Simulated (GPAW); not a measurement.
# Cost against accuracy in the optics of ZnSe (Stilleite), part 2 of 2

Aim: to see which settings the spectrum of ZnSe (Stilleite) depends on, and what each costs.

GPAW 26.7.0; DFT, PBE, plane-wave PAW (GPAW data sets), scalar-relativistic, RPA, optical limit.

So far, electronic dielectric constant ε∞, mean over x, y and z (by symmetry where fewer were run): step 3 (dielectric function, RPA) 6.82.

## Step 7: Scissors of 1 eV

The input, df.py:

```python
from gpaw.response.df import DielectricFunction

df = DielectricFunction('full.gpw', frequencies={'type': 'nonlinear', 'domega0': 0.03, 'omega2': 8},
                        ecut=70,
                        eta=0.12,
                        nbands=36,
                        eshift=1,
                        txt='df.txt')
for direction in ['x']:
    df.get_dielectric_function(xc='RPA', direction=direction, filename=f'df_{direction}.csv')
```

Run with:

```sh
OMP_NUM_THREADS=1 python df.py
```

Numbers of over 12 decimals in the logs are rounded to 6 here.

The log of the run:

```text
Using integrator: PointIntegrator
NonLinearFrequencyDescriptor(from 0.000 to 53.489 eV, 474 points)
Nonperiodic BCs:  [False False False]
Using integrator: PointIntegrator
NonLinearFrequencyDescriptor(from 0.000 to 53.489 eV, 474 points)
Nonperiodic BCs:  [False False False]

Calculating chi0 body with:
    Ground state adapter containing:
    Number of spins: 1
    Number of kpoints: 2197
    Number of irreducible kpoints: 84
    Number of completely occupied states: 9
    Number of partially occupied states: 9

    Linear response parametrization:
    q_c: [0.0, 0.0, 0.0]
[...]
Calculating chi0 optical extensions with:
    Ground state adapter containing:
    Number of spins: 1
    Number of kpoints: 2197
    Number of irreducible kpoints: 84
    Number of completely occupied states: 9
    Number of partially occupied states: 9

    Linear response parametrization:
    Number of frequency points: 474
    Planewave cutoff: 70.0
    Number of bands: 36
    Number of planewaves: 59
    Broadening (eta): 0.12
Integrating chi0 head and wings.

Symmetries of q_c:
    Direct symmetries (Uq -> q): 24
    Indirect symmetries (TUq -> q): 24
In total 48 allowed symmetries.

84 groups of equivalent kpoints. 96.176604% reduction.

Integral kind: spectral function wings
```

Run time: 17 s. Hardware: 1 thread of Arm Neoverse V1, shared host; peak memory 0.3 GiB.

Read-outs, printed or worked out from the files:

* electronic dielectric constant ε∞, mean over x, y and z (by symmetry where fewer were run): 5.821
* main peak of Im epsilon, first axis: 6.368 eV

The Im ε has structure finer than the step of the table below, so its rows give means over 0.5 eV, whole bins alone (the curve runs from 0 to 14.0 eV). Peaks (eV: height): base run 3.89: 7.13, 5.37: 13.6, 5.82: 12.0, 7.10: 6.78; scissors of 1 eV 4.89: 7.17, 6.39: 13.6, 6.82: 12.0, 8.09: 6.84.

The runs together. Im ε against photon energy; means over each step:

```tsv
photon energy (eV)	base run	scissors of 1 eV
0.5	0.0580	0.0205
1.0	0.302	0.0460
1.5	0.700	0.0898
2.0	1.55	0.327
2.5	1.82	0.718
3.0	3.17	1.56
3.5	5.40	1.84
4.0	6.45	3.19
4.5	5.68	5.42
5.0	6.66	6.48
5.5	11.4	5.71
6.0	8.65	6.69
6.5	4.68	11.5
7.0	6.29	8.71
7.5	5.41	4.72
8.0	4.59	6.32
8.5	3.51	5.46
9.0	3.10	4.63
9.5	2.21	3.55
10.0	2.07	3.14
10.5	2.00	2.24
11.0	1.67	2.10
11.5	1.36	2.02
12.0	1.37	1.70
12.5	1.16	1.38
13.0	0.988	1.39
13.5	0.834	1.17
```

ε∞ goes from 6.82 to 5.82, at about the same cost with the bands' step included (this step alone took 17 s, against 17 s).

## Step 8: Scissors of 1.5 eV

Changes to df.py since step 7:

```diff
@@ -6,3 +6,3 @@
                         nbands=36,
-                        eshift=1,
+                        eshift=1.5,
                         txt='df.txt')
```

Run with:

```sh
OMP_NUM_THREADS=1 python df.py
```

The log of the run:

```text
Using integrator: PointIntegrator
NonLinearFrequencyDescriptor(from 0.000 to 53.489 eV, 474 points)
Nonperiodic BCs:  [False False False]
Using integrator: PointIntegrator
NonLinearFrequencyDescriptor(from 0.000 to 53.489 eV, 474 points)
Nonperiodic BCs:  [False False False]

Calculating chi0 body with:
    Ground state adapter containing:
    Number of spins: 1
    Number of kpoints: 2197
    Number of irreducible kpoints: 84
    Number of completely occupied states: 9
    Number of partially occupied states: 9

    Linear response parametrization:
    q_c: [0.0, 0.0, 0.0]
[...]
Calculating chi0 optical extensions with:
    Ground state adapter containing:
    Number of spins: 1
    Number of kpoints: 2197
    Number of irreducible kpoints: 84
    Number of completely occupied states: 9
    Number of partially occupied states: 9

    Linear response parametrization:
    Number of frequency points: 474
    Planewave cutoff: 70.0
    Number of bands: 36
    Number of planewaves: 59
    Broadening (eta): 0.12
Integrating chi0 head and wings.

Symmetries of q_c:
    Direct symmetries (Uq -> q): 24
    Indirect symmetries (TUq -> q): 24
In total 48 allowed symmetries.

84 groups of equivalent kpoints. 96.176604% reduction.

Integral kind: spectral function wings
```

Wall time 17 s (1 thread); peak memory 0.3 GiB.

Read-outs, printed or worked out from the files:

| Item | Value |
| --- | --- |
| electronic dielectric constant ε∞, mean over x, y and z (by symmetry where fewer were run) | 5.460 |
| main peak of Im epsilon, first axis | 6.868 eV |

The Im ε has structure finer than the step of the table below, so its rows give means over 0.5 eV, whole bins alone (the curve runs from 0 to 14.0 eV). Peaks (eV: height): base run 3.89: 7.13, 5.37: 13.6, 5.82: 12.0, 7.10: 6.78; scissors of 1.5 eV 5.37: 7.13, 6.87: 13.7, 7.32: 12.0, 8.58: 6.85.

The runs together. Table of Im ε by photon energy; means over each step:

```tsv
photon energy (eV)	base run	scissors of 1.5 eV
0.5	0.0580	0.0147
1.0	0.302	0.0316
1.5	0.700	0.0547
2.0	1.55	0.0968
2.5	1.82	0.333
3.0	3.17	0.725
3.5	5.40	1.57
4.0	6.45	1.85
4.5	5.68	3.19
5.0	6.66	5.44
5.5	11.4	6.49
6.0	8.65	5.72
6.5	4.68	6.71
7.0	6.29	11.5
7.5	5.41	8.73
8.0	4.59	4.73
8.5	3.51	6.34
9.0	3.10	5.47
9.5	2.21	4.65
10.0	2.07	3.57
10.5	2.00	3.16
11.0	1.67	2.25
11.5	1.36	2.11
12.0	1.37	2.04
12.5	1.16	1.71
13.0	0.988	1.39
13.5	0.834	1.39
```

ε∞ goes from 6.82 to 5.46, at about the same cost with the bands' step included (this step alone took 17 s, against 17 s).

## Step 9: The ladder

Times include the step that made the bands; memory is that of the last step alone.

Times are for 1 thread of Arm Neoverse V1, shared host. The series side by side:

```tsv
no.	run	electronic dielectric constant ε∞, mean over x, y and z (by symmetry where fewer were run)	time	memory (GiB)
1	dielectric function, RPA	6.822	4.1 min	0.3
2	scissors of 0.25 eV	6.523	4.1 min	0.3
3	scissors of 0.5 eV	6.262	4.1 min	0.3
4	scissors of 0.75 eV	6.030	4.1 min	0.3
5	scissors of 1 eV	5.821	4.1 min	0.3
6	scissors of 1.5 eV	5.460	4.1 min	0.3
```

## Step 10: Outcome

- electronic dielectric constant ε∞, mean over x, y and z (by symmetry where fewer were run) (RPA): 6.82

What this shows: ε∞ moves most in “scissors of 1.5 eV” (-20 %), “scissors of 1 eV” (-15 %) and “scissors of 0.75 eV” (-12 %). On the mesh the gap is 1.30 eV and the least direct gap 1.30 eV. Across the runs of step 9 the electronic dielectric constant ε∞, mean over x, y and z (by symmetry where fewer were run) runs from 5.46 (scissors of 1.5 eV) to 6.82 (dielectric function, RPA). Excitons and phonon-assisted transitions are missing; PBE gaps are as a rule too small, which pulls the onset down and ε∞ up. In this version of GPAW the matrix elements of the optical limit are incomplete, which can lower ε − 1 by up to a tenth where first-row anions or d states rule, and shift it by more in d metals. In the base run the sum runs over mesh points 0.15 Å⁻¹ apart with no interpolation, so peaks are partly noise of the mesh; over so small a direct gap single mesh points weigh heavily, so ε∞, n and their changes from run to run can be far off.

[Machine, clock and banner lines and Python warnings are left out of the logs.]

[Logs are printed without paths, hosts, clocks, repeated set-up lines and the standing remarks that a program may print on its own settings, such as how far it seeks lower states.]

[Hosts, paths, dates, database ids (printed as entryN), source tags and the programs' standing remarks are cut or masked in the printed files.]
